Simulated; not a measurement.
# Preparing GaN (P6_3mc) as a host crystal

Aim: the runs on the perfect crystal GaN (P6_3mc) that a defect calculation needs first.

Method: plane-wave PAW DFT, r2SCAN; single point of the host's primitive cell on a dense mesh; PAW set soft_1, in the first sound run; inputs show where later runs differ.

**1. The structure**

The structure is hexagonal, space group P6_3mc (No. 186). The conventional cell has a = 3.088 Å, b = 3.088 Å, c = 5.028 Å, α = 90.00°, β = 90.00°, γ = 120.00°. Ga has 4 N at 1.89 Å nearest. Nearest to N lie 4 Ga at 1.89 Å. Farther neighbours and most contacts between anions are not listed.

**2. Primitive cell on a dense mesh**

A dense mesh gives the host's converged energy, against which the supercell's sampling is tested.

dense/input.yaml reads:

```yaml
crystal:
  lattice:
    - [3.0877743684, 0.0, 0.0]
    - [-1.5438871842, 2.6740910442, 0.0]
    - [0.0, 0.0, 5.0283166662]
  atoms:
    - { symbol: Ga, position: [0.6666666667, 0.3333333333, 0.4991062361] }
    - { symbol: Ga, position: [0.3333333333, 0.6666666667, 0.9991062361] }
    - { symbol: "N", position: [0.6666666667, 0.3333333333, 0.8758937639] }
    - { symbol: "N", position: [0.3333333333, 0.6666666667, 0.3758937639] }
basis:
  ecutwfc: 500
  xc_grid: 2
hamiltonian:
  xc: r2scan
  pseudopotentials: { kind: paw, paw: { folder: soft_1 } }
kpoints:
  mp_grid: { grid: [10, 10, 6] }
scf:
  occupations: { method: fermi_dirac, width: 0.01 }
  max_iter: 80
```

Command:

```console
dft run input.yaml --threads 8 --pin off --max-ram 15073MiB --backend cpu --events-out ev --progress --plain --runs-dir out
```

Numbers of over 12 decimals in the logs are rounded to 6 here.

Output:

```text
Engine: dft, aarch64-unknown-linux-gnu
Pseudopotentials: kind: paw
Pseudopotential: Ga, paw, valence charge 13, recommended cutoff 500 eV (meta_gga), soft_1/Ga.paw
Pseudopotential: N, paw, valence charge 5, recommended cutoff 500 eV (meta_gga), soft_1/N.paw
Functional definition: r2SCAN
  parameter k0 = 0.174
  parameter k1 = 0.065
  parameter a1 = 4.9479
  exchange = r2scan_x(k0 = k0, k1 = k1, a1 = a1)
  correlation = r2scan_c
Crystal: 4 atoms, lattice volume = 41.519 Å³
Basis set: ecut = 500 eV, 1087 PW (Γ), exchange–correlation on 48×48×80 points (8 copies of the dense FFT grid, shifted against one another)
Bands: 22, of which v1, the nominal top of the filled ones, is band 18 counted from 1 (17 counted from 0)
Symmetry: 12 space group operations
Space group: P63mc (ITA 186), of the structure as read, at distance tolerance 3.5e-5 Å
k-points: 56 of 600 (time reversal used)
Non-local potential: Ga, projectors of the file, l = 0: 2, l = 1: 2, l = 2: 3, l = 3: 1
Non-local potential: N, projectors of the file, l = 0: 2, l = 1: 2, l = 2: 1
PAW form: soft (Blöchl's): semilocal exchange-correlation on the pseudo side does not see the compensation charge
PAW frozen core: Ga, regenerated for the run's functional (the file was generated under x = pbe(κ = 0.804, μ = 0.219515), c = pbe(β = 0.066725))
PAW frozen core: N, regenerated for the run's functional (the file was generated under x = pbe(κ = 0.804, μ = 0.219515), c = pbe(β = 0.066725))
PAW one-centre angular grid: Ga, 590 points (default); XC on 160 Gauss nodes
PAW one-centre angular grid: N, 302 points (default); XC on 160 Gauss nodes
Initial density: superposition of atomic densities (chi_scale 0.1, normalization cell, long waves kept (reshape's long-wave potential 0.00 eV rms))
Initial wavefunctions: pseudopotential atomic-orbital guess
Functional: x = r2scan, c = r2scan; τ floored in thin density (d = 2e-4 eV/Å³)
SCF iter   1: F=—  HF=-8353.652187 eV  |F-HF|=—  |Δ(HF+E_count)|=         —  Δρ=1.29e-1  dr2=5.66e0  dr2_τ=7.39e-1  ethr=3.10e-3  ⟨swp⟩=4.7  Hψ=4981  notcnv=0
preconditioner: auto → Resta (q_TF=auto, 2.664 Å⁻¹)  ε∞=4.5  [insulator: Δε(μ)=3.603 eV  Ē_g=18.556 eV  σ=0.010 eV  W_gap=1.00  n_scr=22 (ndim 8)  ℏωp=34.6 eV  f_vac=0.000  D(μ)=0.00/eV (n_scr^D=0)  ε∞_Penn≈4.5]
SCF iter   2: F=—  HF=-8352.433808 eV  |F-HF|=—  |Δ(HF+E_count)|=    1.22e0  Δρ=5.52e-2  dr2=7.59e-1  dr2_τ=8.02e-2  ethr=3.10e-3  ⟨swp⟩=2.6  Hψ=2957  notcnv=0
SCF iter   3: F=—  HF=-8352.532055 eV  |F-HF|=—  |Δ(HF+E_count)|=   9.82e-2  Δρ=1.94e-2  dr2=1.13e-1  dr2_τ=6.82e-3  ethr=2.11e-3  ⟨swp⟩=3.0  Hψ=2061  notcnv=0
SCF iter   4: F=—  HF=-8352.529227 eV  |F-HF|=—  |Δ(HF+E_count)|=   2.83e-3  Δρ=3.68e-3  dr2=3.36e-3  dr2_τ=2.13e-4  ethr=3.15e-4  ⟨swp⟩=2.9  Hψ=2381  notcnv=0
SCF iter   5: F=—  HF=-8352.531761 eV  |F-HF|=—  |Δ(HF+E_count)|=   2.53e-3  Δρ=1.64e-3  dr2=8.48e-4  dr2_τ=3.92e-5  ethr=9.33e-6  ⟨swp⟩=2.2  Hψ=2406  notcnv=0
SCF iter   6: F=—  HF=-8352.531092 eV  |F-HF|=—  |Δ(HF+E_count)|=   6.69e-4  Δρ=4.12e-4  dr2=8.31e-5  dr2_τ=3.24e-6  ethr=2.35e-6  ⟨swp⟩=2.0  Hψ=2439  notcnv=0
SCF iter   7: F=—  HF=-8352.531098 eV  |F-HF|=—  |Δ(HF+E_count)|=   5.78e-6  Δρ=1.28e-4  dr2=7.01e-6  dr2_τ=3.66e-7  ethr=2.31e-7  ⟨swp⟩=2.0  Hψ=2247  notcnv=0
SCF iter   8: F=—  HF=-8352.531099 eV  |F-HF|=—  |Δ(HF+E_count)|=   1.21e-6  Δρ=2.06e-5  dr2=1.66e-7  dr2_τ=5.47e-9  ethr=1.95e-8  ⟨swp⟩=2.0  Hψ=2227  notcnv=0
SCF iter   9: F=-8352.531099 eV  HF=-8352.531099 eV  |F-HF|=2.22e-9  |Δ(HF+E_count)|=   7.42e-8  Δρ=4.77e-6  dr2=7.64e-9  dr2_τ=1.51e-10  ethr=2.78e-10  ⟨swp⟩=2.1  Hψ=2485  notcnv=0
SCF 1 converged in 9 iterations: F = -8352.531099 eV  dr2 = 7.64e-9
  greatest PAW one-centre occupation: 0.994 electrons in one spin orbital (limit 2), on the Ga atom at site 1 (counted from 0), in its partial waves of l = 2
SCF converged after 9 iterations
Free energy (F): -8352.531099 eV
Harris-Foulkes:  -8352.531099 eV  (|F-HF|=2.22e-9)
Internal energy: -8352.531099 eV  (E = F + TS)
E sigma→0 (E₀):  -8352.531099 eV
Fermi energy:    12.429459 eV
--- Per-component energies (eV) ---
  E_band       = 16.180933
  E_kinetic    = 489.422855
  E_local      = -2687.135261  (includes V_loc(G=0)·N_el)
  E_nonlocal   = -105.415761
  E_hartree    = 1746.586263
  E_xc         = -234.665921
  E_vxc        = -284.123771  (∫ρ·V_xc dr)
  E_paw        = -4283.661507  (= ΣΔE_a)
  E_vpaw       = -905.137851  (= ΣTr[D̂ρ^β])
  E_aug_tail   = 0.000073  (compensation charges beyond the density's cutoff)
  E_vtau       = 15.396464  (kinetic-family band-sum trace: ∫τ·v_τ [+ j·A + Jᵃ·Aᵃ] dr)
  E_ewald      = -3276.296580
  E_core_change = -1.365260  (= ΣΔE_core)
  E_smearing   = -0.000000  (= −TS)
  E_closure    = -0.000000  (closes the sum)
  Σ components = -8352.531099   (vs F -8352.531099, Δ=0.00e0)
```

The job ended after 1.6 s (8 threads of Arm Neoverse V1, shared host; peak memory 0.45 GiB; 11 s of CPU time).

Reading the cycles: dr2 is the Hartree energy of the density residual (eV), the measure of convergence; HF is the Harris–Foulkes estimate of the energy, which meets the free energy F at convergence.

**3. Self-consistent run**

This step: plane-wave PAW DFT, r2SCAN; single point of the defect-free supercell, a test of its k-points; PAW set soft_1.

System of this step: GaN (P6_3mc). The cell holds 72 atoms: 36 Ga and 36 N. Its edges and angles: a = 9.263 Å, b = 9.263 Å, c = 10.057 Å, α = 90.0°, β = 90.0°, γ = 120.0°.

pristine.sampling/input.yaml reads:

```yaml
crystal:
  lattice:
    - [9.2633231052, 0.0, 0.0]
    - [-4.6316615526, 8.0222731326, 0.0]
    - [0.0, 0.0, 10.0566333324]
  atoms:
    - { symbol: Ga, position: [0.2222222222, 0.1111111111, 0.249553118] }
    - { symbol: Ga, position: [0.1111111111, 0.2222222222, 0.499553118] }
    - { symbol: "N", position: [0.2222222222, 0.1111111111, 0.437946882] }
    - { symbol: "N", position: [0.1111111111, 0.2222222222, 0.187946882] }
    - { symbol: Ga, position: [0.2222222222, 0.1111111111, 0.749553118] }
    - { symbol: Ga, position: [0.1111111111, 0.2222222222, 0.999553118] }
    - { symbol: "N", position: [0.2222222222, 0.1111111111, 0.937946882] }
    - { symbol: "N", position: [0.1111111111, 0.2222222222, 0.687946882] }
    - { symbol: Ga, position: [0.2222222222, 0.4444444444, 0.249553118] }
    - { symbol: Ga, position: [0.1111111111, 0.5555555556, 0.499553118] }
    - { symbol: "N", position: [0.2222222222, 0.4444444444, 0.437946882] }
    - { symbol: "N", position: [0.1111111111, 0.5555555556, 0.187946882] }
    - { symbol: Ga, position: [0.2222222222, 0.4444444444, 0.749553118] }
    - { symbol: Ga, position: [0.1111111111, 0.5555555556, 0.999553118] }
    - { symbol: "N", position: [0.2222222222, 0.4444444444, 0.937946882] }
    - { symbol: "N", position: [0.1111111111, 0.5555555556, 0.687946882] }
    - { symbol: Ga, position: [0.2222222222, 0.7777777778, 0.249553118] }
    - { symbol: Ga, position: [0.1111111111, 0.8888888889, 0.499553118] }
    - { symbol: "N", position: [0.2222222222, 0.7777777778, 0.437946882] }
    - { symbol: "N", position: [0.1111111111, 0.8888888889, 0.187946882] }
    - { symbol: Ga, position: [0.2222222222, 0.7777777778, 0.749553118] }
    - { symbol: Ga, position: [0.1111111111, 0.8888888889, 0.999553118] }
    - { symbol: "N", position: [0.2222222222, 0.7777777778, 0.937946882] }
    - { symbol: "N", position: [0.1111111111, 0.8888888889, 0.687946882] }
    - { symbol: Ga, position: [0.5555555556, 0.1111111111, 0.249553118] }
    - { symbol: Ga, position: [0.4444444444, 0.2222222222, 0.499553118] }
    - { symbol: "N", position: [0.5555555556, 0.1111111111, 0.437946882] }
    - { symbol: "N", position: [0.4444444444, 0.2222222222, 0.187946882] }
    - { symbol: Ga, position: [0.5555555556, 0.1111111111, 0.749553118] }
    - { symbol: Ga, position: [0.4444444444, 0.2222222222, 0.999553118] }
    - { symbol: "N", position: [0.5555555556, 0.1111111111, 0.937946882] }
    - { symbol: "N", position: [0.4444444444, 0.2222222222, 0.687946882] }
    - { symbol: Ga, position: [0.5555555556, 0.4444444444, 0.249553118] }
    - { symbol: Ga, position: [0.4444444444, 0.5555555556, 0.499553118] }
    - { symbol: "N", position: [0.5555555556, 0.4444444444, 0.437946882] }
    - { symbol: "N", position: [0.4444444444, 0.5555555556, 0.187946882] }
    - { symbol: Ga, position: [0.5555555556, 0.4444444444, 0.749553118] }
    - { symbol: Ga, position: [0.4444444444, 0.5555555556, 0.999553118] }
    - { symbol: "N", position: [0.5555555556, 0.4444444444, 0.937946882] }
    - { symbol: "N", position: [0.4444444444, 0.5555555556, 0.687946882] }
    - { symbol: Ga, position: [0.5555555556, 0.7777777778, 0.249553118] }
    - { symbol: Ga, position: [0.4444444444, 0.8888888889, 0.499553118] }
    - { symbol: "N", position: [0.5555555556, 0.7777777778, 0.437946882] }
    - { symbol: "N", position: [0.4444444444, 0.8888888889, 0.187946882] }
    - { symbol: Ga, position: [0.5555555556, 0.7777777778, 0.749553118] }
    - { symbol: Ga, position: [0.4444444444, 0.8888888889, 0.999553118] }
    - { symbol: "N", position: [0.5555555556, 0.7777777778, 0.937946882] }
    - { symbol: "N", position: [0.4444444444, 0.8888888889, 0.687946882] }
    - { symbol: Ga, position: [0.8888888889, 0.1111111111, 0.249553118] }
    - { symbol: Ga, position: [0.7777777778, 0.2222222222, 0.499553118] }
    - { symbol: "N", position: [0.8888888889, 0.1111111111, 0.437946882] }
    - { symbol: "N", position: [0.7777777778, 0.2222222222, 0.187946882] }
    - { symbol: Ga, position: [0.8888888889, 0.1111111111, 0.749553118] }
    - { symbol: Ga, position: [0.7777777778, 0.2222222222, 0.999553118] }
    - { symbol: "N", position: [0.8888888889, 0.1111111111, 0.937946882] }
    - { symbol: "N", position: [0.7777777778, 0.2222222222, 0.687946882] }
    - { symbol: Ga, position: [0.8888888889, 0.4444444444, 0.249553118] }
    - { symbol: Ga, position: [0.7777777778, 0.5555555556, 0.499553118] }
    - { symbol: "N", position: [0.8888888889, 0.4444444444, 0.437946882] }
    - { symbol: "N", position: [0.7777777778, 0.5555555556, 0.187946882] }
    - { symbol: Ga, position: [0.8888888889, 0.4444444444, 0.749553118] }
    - { symbol: Ga, position: [0.7777777778, 0.5555555556, 0.999553118] }
    - { symbol: "N", position: [0.8888888889, 0.4444444444, 0.937946882] }
    - { symbol: "N", position: [0.7777777778, 0.5555555556, 0.687946882] }
    - { symbol: Ga, position: [0.8888888889, 0.7777777778, 0.249553118] }
    - { symbol: Ga, position: [0.7777777778, 0.8888888889, 0.499553118] }
    - { symbol: "N", position: [0.8888888889, 0.7777777778, 0.437946882] }
    - { symbol: "N", position: [0.7777777778, 0.8888888889, 0.187946882] }
    - { symbol: Ga, position: [0.8888888889, 0.7777777778, 0.749553118] }
    - { symbol: Ga, position: [0.7777777778, 0.8888888889, 0.999553118] }
    - { symbol: "N", position: [0.8888888889, 0.7777777778, 0.937946882] }
    - { symbol: "N", position: [0.7777777778, 0.8888888889, 0.687946882] }
basis:
  ecutwfc: 500
  xc_grid: 2
hamiltonian:
  xc: r2scan
  pseudopotentials: { kind: paw, paw: { folder: soft_1 } }
kpoints:
  mp_grid: { grid: [1, 1, 1], shift: [0.25, 0.25, 0.25] }
scf:
  occupations: { method: fermi_dirac, width: 0.01 }
  max_iter: 80
```

Output:

```text
[...]
Crystal: 72 atoms, lattice volume = 747.338 Å³
Basis set: ecut = 500 eV, 18937 PW (Γ), exchange–correlation on 144×144×150 points (8 copies of the dense FFT grid, shifted against one another)
Bands: 396, of which v1, the nominal top of the filled ones, is band 324 counted from 1 (323 counted from 0)
Symmetry: 36 space group operations
k-points: 1
[...]
SCF iter   1: F=—  HF=-150366.895684 eV  |F-HF|=—  |Δ(HF+E_count)|=         —  Δρ=1.28e-1  dr2=1.00e2  dr2_τ=1.30e1  ethr=3.10e-3  ⟨swp⟩=6.0  Hψ=1388  notcnv=0
[...]
SCF iter   3: F=—  HF=-150347.271782 eV  |F-HF|=—  |Δ(HF+E_count)|=    1.73e0  Δρ=1.92e-2  dr2=1.97e0  dr2_τ=1.17e-1  ethr=2.07e-3  ⟨swp⟩=3.0  Hψ=656  notcnv=0  defer=45
automatic band count: iteration 3 solves 375 bands in place of 396: the levels show a gap, and the empty bands left out lie too high to hold charge; the band table lists the bands solved (type scf.n_extra_bands for more)
SCF iter   4: F=—  HF=-150347.225135 eV  |F-HF|=—  |Δ(HF+E_count)|=   4.66e-2  Δρ=3.65e-3  dr2=5.81e-2  dr2_τ=3.44e-3  ethr=3.05e-4  ⟨swp⟩=2.0  Hψ=440  notcnv=0  defer=45
[...]
SCF iter   9: F=-150347.259107 eV  HF=-150347.259107 eV  |F-HF|=5.24e-8  |Δ(HF+E_count)|=   1.14e-6  Δρ=5.17e-6  dr2=1.37e-7  dr2_τ=3.24e-9  ethr=1.15e-10  ⟨swp⟩=3.0  Hψ=897  notcnv=0
SCF 1 converged in 9 iterations: F = -150347.259107 eV  dr2 = 1.37e-7
[...]
SCF converged after 9 iterations
Free energy (F): -150347.259107 eV
[...]
Internal energy: -150347.259107 eV  (E = F + TS)
E sigma→0 (E₀):  -150347.259107 eV
Fermi energy:    12.954446 eV
[...]
```

Elapsed: 13 s, on 8 threads; peak memory 2.3 GiB.

Numbers from this step:

```yaml
energy_over_dense_mesh: -0.02360 eV/atom
```

(Part 1 of 3 ends here.)

[Logs are printed without paths, hosts, clocks, repeated set-up lines and the standing remarks that a program may print on its own settings, such as how far it seeks lower states.]

[Hosts, paths, dates, database ids (printed as entryN), source tags and the programs' standing remarks are cut or masked in the printed files.]

[Runs of the host that timed out are not shown.]

[For some hosts the program warned that the k-mesh of the response run may be too coarse for force constants and the static dielectric constant; such warnings are not always shown.]

[The program warned that the k-mesh of a response run behind this text may be too coarse: force constants, and the static dielectric constant and all else formed from them, are not shown converged.]
